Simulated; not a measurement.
**CrI2: parallel and opposed starts**

Wanted: the moments of CrI2 and the energy of each order that was tried.

Main program and level: unnamed code; PBEsol with U = 3.5 eV on Cr d; plane-wave spin-polarised DFT, collinear, PAW, self-consistent single point; PAW set soft_1.

This is a report of a sequence of runs, with most program output left out.

## Step 1: The starting structure

It takes space group C2/m (No. 12, monoclinic). Conventional cell: a = 7.871 Å, b = 3.947 Å, c = 8.096 Å, α = 90.00°, β = 115.40°, γ = 90.00°. Nearest to Cr lie 6 I at 2.74 to 3.37 Å. Nearest to I lie 3 Cr at 2.74 to 3.37 Å. Farther neighbours and most contacts between anions are not listed.

## Step 2: Order 1, typed as ferro +

The density is converged from the given moments; the state reached depends on that start.

All moments start parallel, the simplest order.

input.yaml reads:

```yaml
crystal:
  lattice:
    - [3.935452, -1.973483, 0.0]
    - [3.935452, 1.973483, 0.0]
    - [-3.472495, 0.0, 7.313896]
  atoms:
    - { symbol: Cr, position: [0.0, 0.0, 0.0], spin: 3.0 }
    - { symbol: I, position: [0.276363, 0.276363, 0.776738] }
    - { symbol: I, position: [0.723637, 0.723637, 0.223262] }
magnetization:
  spin_polarized: true
kpoints:
  mp_grid: { grid: [8, 8, 4] }
hamiltonian:
  xc: pbesol
  hubbard: { sites: [{ species: Cr, l: d, u_eff: 3.5 }] }
  pseudopotentials: { kind: paw, paw: { folder: soft_1 }, xc_functional: pbe }
scf:
  occupations: { method: fermi_dirac, width: 0.05 }
checkpoint:
  write: ground.run
  compress: false
  write_wavefunctions: false
  write_every: 100000
```

Run with:

```console
dft run input.yaml --threads 4 --pin off --max-ram 8192MiB --backend cpu --events-out ev --progress --plain --runs-dir out
```

Wall time 14 s (4 threads of Arm Neoverse V1, shared host); peak memory 0.75 GiB; 52 s of CPU time.

Site moment by atom:

```
atom  site moment (μB)
 Cr1              3.77
  I2             -0.09
  I3             -0.09
```

The run ends ferromagnetic, with moments up to 3.77 μB.

## Step 3: Run 2 (antiferro q=(0,1/2,0) +−)

Wavevectors q are in fractions of the reciprocal vectors of the first cell as typed.

Now an order with opposed moments, at the same cutoff and smearing.

The shells start from the occupation matrices of the lowest run so far, in the hope that the orders share one orbital state.

The cell is doubled to 6 atoms to hold this order.

input.yaml reads:

```yaml
crystal:
  lattice:
    - [3.935452, -1.973483, 0.0]
    - [7.870904, 3.946966, 0.0]
    - [-3.472495, 0.0, 7.313896]
  atoms:
    - { symbol: Cr, position: [0.0, 0.0, 0.0], spin: 3.0 }
    - { symbol: Cr, position: [0.0, 0.5, 0.0], spin: -3.0 }
    - { symbol: I, position: [0.276363, 0.1381815, 0.776738] }
    - { symbol: I, position: [0.276363, 0.6381815, 0.776738] }
    - { symbol: I, position: [0.723637, 0.3618185, 0.223262] }
    - { symbol: I, position: [0.723637, 0.8618185, 0.223262] }
magnetization:
  spin_polarized: true
kpoints:
  mp_grid: { grid: [8, 4, 4] }
hamiltonian:
  xc: pbesol
  hubbard:
    occupation_matrices:
      a0_more:
        matrix:
          - [0.9946, 0.0012, 0.0, -0.0002, 0.0]
          - [0.0012, 0.9904, 0.0, -0.0035, 0.0]
          - [0.0, 0.0, 0.5957, 0.0, 0.238]
          - [-0.0002, -0.0035, 0.0, 0.9917, 0.0]
          - [0.0, 0.0, 0.238, 0.0, 0.8539]
      a0_less:
        matrix:
          - [0.0295, -0.0056, 0.0, 0.0021, 0.0]
          - [-0.0056, 0.0432, 0.0, 0.0122, 0.0]
          - [0.0, 0.0, 0.1323, 0.0, -0.0638]
          - [0.0021, 0.0122, 0.0, 0.0433, 0.0]
          - [0.0, 0.0, -0.0638, 0.0, 0.0654]
    sites:
      - { site: 0, l: d, u_eff: 3.5, starting_ns: [{ spin: up, occupation_matrix: a0_more }, { spin: down, occupation_matrix: a0_less }] }
      - { site: 1, l: d, u_eff: 3.5, starting_ns: [{ spin: up, occupation_matrix: a0_less }, { spin: down, occupation_matrix: a0_more }] }
  pseudopotentials: { kind: paw, paw: { folder: soft_1 }, xc_functional: pbe }
scf:
  occupations: { method: fermi_dirac, width: 0.05 }
  lower_state_search: "off"
checkpoint:
  write: ground.run
  compress: false
  write_wavefunctions: false
  write_every: 100000
```

Run time: 18 s. Hardware: 4 threads; peak memory 1.7 GiB.

Site moment by atom:

| atom | site moment (μB) |
| --- | --- |
| Cr1 | 3.75 |
| Cr2 | -3.75 |
| I3 | 0.01 |
| I4 | -0.01 |
| I5 | -0.01 |
| I6 | 0.01 |

The run ends antiferromagnetic, with moments up to 3.75 μB, 2.55 meV an atom above the first run in free energy.

## Step 4: Run 3 (antiferro q=(1/2,1/2,0) +−)

To compare like with like, the orbital state of the lowest run so far is carried over.

The cell is doubled to 6 atoms to hold this order.

This run holds the same structure in another cell (a 4.403 → 8.805 Å, b 8.805 → 7.871 Å, α 112.5 → 115.4°, γ 53.3 → 26.6°).

input.yaml, the sections that differ from step 3:

```yaml
crystal:
  lattice:
    - [7.870904, -3.946966, 0.0]
    - [7.870904, 0.0, 0.0]
    - [-3.472495, 0.0, 7.313896]
  atoms:
    - { symbol: Cr, position: [0.0, 0.0, 0.0], spin: 3.0 }
    - { symbol: Cr, position: [0.5, 0.0, 0.0], spin: -3.0 }
    - { symbol: I, position: [0.0, 0.276363, 0.776738] }
    - { symbol: I, position: [0.5, 0.276363, 0.776738] }
    - { symbol: I, position: [0.0, 0.723637, 0.223262] }
    - { symbol: I, position: [0.5, 0.723637, 0.223262] }
kpoints:
  mp_grid: { grid: [4, 8, 4] }
# magnetization, hamiltonian, scf, checkpoint: as in step 3
```

Wall time 12 s (4 threads); peak memory 1.4 GiB.

Site moment by atom:

| atom | site moment (μB) |
| --- | --- |
| Cr1 | 3.76 |
| Cr2 | -3.76 |
| I3 | 0.10 |
| I4 | -0.10 |
| I5 | 0.10 |
| I6 | -0.10 |

The run ends antiferromagnetic, with moments up to 3.76 μB, 0.594 meV an atom below the first run in free energy.

## Step 5: Start 4: ferro +

The same order again, its shells started from the orbital state of the lowest run.

input.yaml reads:

```yaml
crystal:
  lattice:
    - [3.935452, -1.973483, 0.0]
    - [3.935452, 1.973483, 0.0]
    - [-3.472495, 0.0, 7.313896]
  atoms:
    - { symbol: Cr, position: [0.0, 0.0, 0.0], spin: 3.0 }
    - { symbol: I, position: [0.276363, 0.276363, 0.776738] }
    - { symbol: I, position: [0.723637, 0.723637, 0.223262] }
magnetization:
  spin_polarized: true
kpoints:
  mp_grid: { grid: [8, 8, 4] }
hamiltonian:
  xc: pbesol
  hubbard:
    occupation_matrices:
      a0_more:
        matrix:
          - [0.9947, 0.001, 0.0, -0.0004, 0.0]
          - [0.001, 0.9897, 0.0, -0.0038, 0.0]
          - [0.0, 0.0, 0.5961, 0.0, 0.2396]
          - [-0.0004, -0.0038, 0.0, 0.9917, 0.0]
          - [0.0, 0.0, 0.2396, 0.0, 0.8519]
      a0_less:
        matrix:
          - [0.0296, -0.0049, 0.0, 0.0026, 0.0]
          - [-0.0049, 0.0458, 0.0, 0.013, 0.0]
          - [0.0, 0.0, 0.1333, 0.0, -0.0637]
          - [0.0026, 0.013, 0.0, 0.0434, 0.0]
          - [0.0, 0.0, -0.0637, 0.0, 0.0657]
    sites:
      - { site: 0, l: d, u_eff: 3.5, starting_ns: [{ spin: up, occupation_matrix: a0_more }, { spin: down, occupation_matrix: a0_less }] }
  pseudopotentials: { kind: paw, paw: { folder: soft_1 }, xc_functional: pbe }
scf:
  occupations: { method: fermi_dirac, width: 0.05 }
  lower_state_search: "off"
checkpoint:
  write: ground.run
  compress: false
  write_wavefunctions: false
  write_every: 100000
```

The job ended after 9.2 s (4 threads; peak memory 0.73 GiB; 35 s of CPU time).

The run ends ferromagnetic, with moments up to 3.77 μB.

It ends on the same state as the earlier run of this order.

## Step 6: Start 5: antiferro q=(0,1/2,0) +−

An open shell under U can end in several orbital states, so this order is run again from the occupation matrices of the lowest run so far.

Changes to input.yaml since step 5:

```diff
@@ -3,3 +3,3 @@
     - [3.935452, -1.973483, 0.0]
-    - [3.935452, 1.973483, 0.0]
+    - [7.870904, 3.946966, 0.0]
     - [-3.472495, 0.0, 7.313896]
@@ -7,4 +7,7 @@
     - { symbol: Cr, position: [0.0, 0.0, 0.0], spin: 3.0 }
-    - { symbol: I, position: [0.276363, 0.276363, 0.776738] }
-    - { symbol: I, position: [0.723637, 0.723637, 0.223262] }
+    - { symbol: Cr, position: [0.0, 0.5, 0.0], spin: -3.0 }
+    - { symbol: I, position: [0.276363, 0.1381815, 0.776738] }
+    - { symbol: I, position: [0.276363, 0.6381815, 0.776738] }
+    - { symbol: I, position: [0.723637, 0.3618185, 0.223262] }
+    - { symbol: I, position: [0.723637, 0.8618185, 0.223262] }
 magnetization:
@@ -12,3 +15,3 @@
 kpoints:
-  mp_grid: { grid: [8, 8, 4] }
+  mp_grid: { grid: [8, 4, 4] }
 hamiltonian:
@@ -33,2 +36,3 @@
       - { site: 0, l: d, u_eff: 3.5, starting_ns: [{ spin: up, occupation_matrix: a0_more }, { spin: down, occupation_matrix: a0_less }] }
+      - { site: 1, l: d, u_eff: 3.5, starting_ns: [{ spin: up, occupation_matrix: a0_less }, { spin: down, occupation_matrix: a0_more }] }
   pseudopotentials: { kind: paw, paw: { folder: soft_1 }, xc_functional: pbe }
```

Elapsed: 17 s, on 4 threads; peak memory 1.6 GiB.

The run ends antiferromagnetic, with moments up to 3.75 μB, 2.55 meV an atom above the first run in free energy.

It ends on the same state as the earlier run of this order.

## Step 7: The states side by side

Lowest of the starts tried; no proof of the ground state. Ranking, by row:

```csv
typed order,final state,order kept,energy over the lowest (meV an atom),energy (meV a magnetic atom),largest moment (μB),net moment (μB a cell),atoms
"antiferro q=(1/2,1/2,0) +-",antiferromagnetic,yes,0,0,3.764,0,6
ferro +,ferromagnetic,yes,0.594,1.782,3.771,4,3
"antiferro q=(0,1/2,0) +-",antiferromagnetic,yes,3.148,9.445,3.753,0,6
```

## Step 8: Check by the couplings

Couplings from a run on the lowest state (constrained moments), the nearest shells, then any above a tenth of the largest J:

| pair | distance (Å) | mean J (meV) | range within the shell (meV) |
| --- | --- | --- | --- |
| Cr–Cr | 3.95 | 2.50 | 0 |
| Cr–Cr | 4.40 | -0.375 | 0 |
| Cr–Cr | 7.11 | 0.0271 | 0 |
| Cr–Cr | 7.59 | 0.0185 | 0 |
| Cr–Cr | 7.87 | -0.00999 | 0 |
| Cr–Cr | 7.89 | -1.05 | 0 |
| Cr–Cr | 8.10 | -0.0086 | 0 |
| Cr–Cr | 8.53 | -0.0949 | 0 |

With E = −Σ J e·e over ordered pairs, summed pair by pair out to 11.84 Å, the orders cost (meV a magnetic atom):

```
               typed order  self-consistent  from the couplings
antiferro q=(1/2,1/2,0) +-              0.0                 0.0
                   ferro +              1.8                 2.5
  antiferro q=(0,1/2,0) +-              9.4                11.0
```

## Step 9: What came out

* lowest state found: antiferromagnetic (typed antiferro q=(1/2,1/2,0) +−)
* largest site moment in that state: 3.76 μB
* net moment a cell in that state: 0 μB
* next state: ferromagnetic, 1.78 meV a magnetic atom higher

**Reading.** Of the runs that finished, the antiferromagnetic state from the start «antiferro q=(1/2,1/2,0) +−» lies lowest, with moments up to 3.76 μB, 1.8 meV a magnetic atom below the next, a ferromagnetic state. The two lowest states lie so close that the mesh, the functional or spin–orbit coupling could swap them. The moments on Cr change by no more than 1 % between the orders, so they keep their size. A coupling run on the lowest state with moments reads a negative rotation (-1.5 meV a cell at q = (0.00, 0.12, 0.25) of its cell, a point of a coarse mesh), so another order, collinear or not, may lie lower; for orders in the ranking the self-consistent energies outweigh this reading. The couplings rank the orders as the self-consistent runs do; the largest miss is 1.54 meV, on an order at 9.45 meV.

**Limits.** Only 3 distinct end states were reached, which is no proof of the ground state: further patterns and wavevectors are not in the ranking. The cell is a computed entry of a database, at its computed volume; whether it is the phase that this substance takes at low temperature was not checked, so the results belong to this structure alone. The program's own search for lower states was off in the run that this rests on.

[Logs and program files are shortened in this print: banners, set-up blocks, solver, clock and traceback lines can be left out without a mark of their own.]

[Logs are printed without paths, hosts, clocks, repeated set-up lines and the standing remarks that a program may print on its own settings, such as how far it seeks lower states.]

[Hosts, paths, dates, database ids (printed as entryN), source tags and the programs' standing remarks are cut or masked in the printed files.]

[Where a cell is said to come from a database of computed structures, the database is the Materials Project.]
